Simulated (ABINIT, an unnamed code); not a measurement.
Two runs on RbBr (Fm-3m).

The database entry behind the starting cell differs from later determinations by our own check (about 0.5 % short), so it need not match the best structure at ambient conditions.

```xyz
2
Lattice="0.0000 3.4270 3.4270 3.4270 0.0000 3.4270 3.4270 3.4270 0.0000" Properties=species:S:1:pos:R:3 pbc="T T T"
Rb    0.0000    0.0000    0.0000
Br    3.4270    3.4270    3.4270
```

The cell and positions come from the Crystallography Open Database and are kept as given unless a step says otherwise.

The first (ABINIT, G0W0 on PBE, norm-conserving files, 4×4×4 mesh, 604 bands, screening to 283 eV, Godby-Needs plasmon pole) moved the gap on the mesh from 4.36 eV to 6.89 eV.

What gap does the second give (unnamed code, G0W0 on PBE, norm-conserving files, 4×4×4 mesh, 604 bands, screening to 283 eV, Godby-Needs plasmon pole)?

6.88 eV, that is −0.01 eV from the first. The unnamed code solves the quasiparticle equation, where the first program linearises it; linearised, the unnamed code gives 6.910 eV. The starting gaps are 4.364 eV and 4.365 eV, so the corrections differ by −0.013 eV. No run here separates the causes.

In the G0W0 run levels were corrected at 1 k point alone, so a gap called «on the mesh» is the least over those, and an edge elsewhere would be missed.

The many-body steps are scalar-relativistic: spin-orbit coupling is not in them.

Measured cost of this study's runs, whether or not they are used above (PBE, RbBr, 2 atoms), on shared hosts:

| program | run | k-mesh | cutoff | bands | empty bands | screening cutoff | frequencies | hardware | wall time |
| --- | --- | --- | --- | --- | --- | --- | --- | --- | --- |
| unnamed code | G0W0 | 4×4×4 | 517 eV | – | 596 | 283 eV | plasmon pole | 4 threads of Arm Neoverse V1 | 54 s |

Each time is that of one step. Some steps read the files of earlier runs, which need not all be listed here.

[Paths, hosts, dates, memory and timing lines, banners, echoed tables and standing remarks are left out of the program output.]

[Logs are printed without paths, hosts, clocks, repeated set-up lines and the standing remarks that a program may print on its own settings, such as how far it seeks lower states.]

[Runs of the session that timed out or met a known fault of the program may be left out.]

[Hosts, paths, dates, database ids (printed as entryN), source tags and the programs' standing remarks are cut or masked in the printed files.]

[G0W0 gaps are taken among the corrected bands and points alone; a level outside them can change the order at an edge.]

[Where the unnamed code stands beside ABINIT at settings called matched, ABINIT's density can come from a denser mesh and the files from another edition; pairs whose starting gaps differed by over 0.03 eV were left out, so agreement reads better than it is.]
